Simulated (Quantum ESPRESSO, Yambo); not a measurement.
Two runs on Si3N4 (Fd-3m).

It takes space group Fd-3m (No. 227, cubic). The conventional cell has a = 7.787 Å, b = 7.787 Å, c = 7.787 Å, α = 90.00°, β = 90.00°, γ = 90.00°. Nearest to Si lie 6 N at 1.89 Å. Nearest to Si lie 4 N at 1.79 Å. Nearest to N lie 4 Si at 1.79 to 1.89 Å. Farther neighbours and most contacts between anions are not listed.

```xyz
14
Lattice="0.0000 3.8937 3.8937 3.8937 0.0000 3.8937 3.8937 3.8937 0.0000" Properties=species:S:1:pos:R:3 pbc="T T T"
Si    2.9203    2.9203    0.9734
Si    2.9203    0.9734    2.9203
Si    0.9734    2.9203    2.9203
Si    0.9734    0.9734    0.9734
Si    5.8406    5.8406    5.8406
Si    3.8937    3.8937    3.8937
N     2.8624    2.8624    2.8624
N     6.8719    4.8092    4.8092
N     4.8092    4.8092    6.8719
N     4.8092    6.8719    4.8092
N     4.9251    4.9251    2.8624
N     4.9251    2.8624    4.9251
N     6.8719    6.8719    6.8719
N     2.8624    4.9251    4.9251
```

The cell and positions are those that the Materials Project relaxed with its own functionals (PBE, PBE+U or r2SCAN), kept fixed. This is not the form that Si3N4 usually takes at ambient conditions.

The first (Yambo, G0W0 on PBE, norm-conserving files, 4×4×4 mesh, 206 bands, screening to 122.5 eV, Godby-Needs plasmon pole) moved the gap on the mesh from 3.40 eV to 4.36 eV.

Question: What gap does the second give (Yambo, evGW0 on PBE, norm-conserving files, 4×4×4 mesh, 206 bands, screening to 122.5 eV, Godby-Needs plasmon pole, carried to self-consistency)?

4.52 eV, that is +0.17 eV from the first. Updating the levels in G widens the gap a little.

Measured cost of this study's runs, whether or not they are used above (PBE, Si3N4, 14 atoms, k-mesh 4×4×4, cutoff 72 Ry), on shared hosts:

| program | run | bands | hardware | wall time |
| --- | --- | --- | --- | --- |
| Quantum ESPRESSO's pw.x | SCF | – | 16 MPI ranks of Arm Neoverse V2 | 9.2 s |
| Quantum ESPRESSO's pw.x | states at fixed density | 206 | 16 MPI ranks of Arm Neoverse V2 | 17 s |

Each time is that of one step. Some steps read the files of earlier runs, which need not all be listed here.

[Paths, hosts, dates, memory and timing lines, banners, echoed tables and standing remarks are left out of the program output.]

[Logs are printed without paths, hosts, clocks, repeated set-up lines and the standing remarks that a program may print on its own settings, such as how far it seeks lower states.]

[Runs of the session that timed out or met a known fault of the program may be left out.]

[Hosts, paths, dates, database ids (printed as entryN), source tags and the programs' standing remarks are cut or masked in the printed files.]

[This study's Quantum ESPRESSO runs used version 7.5.]
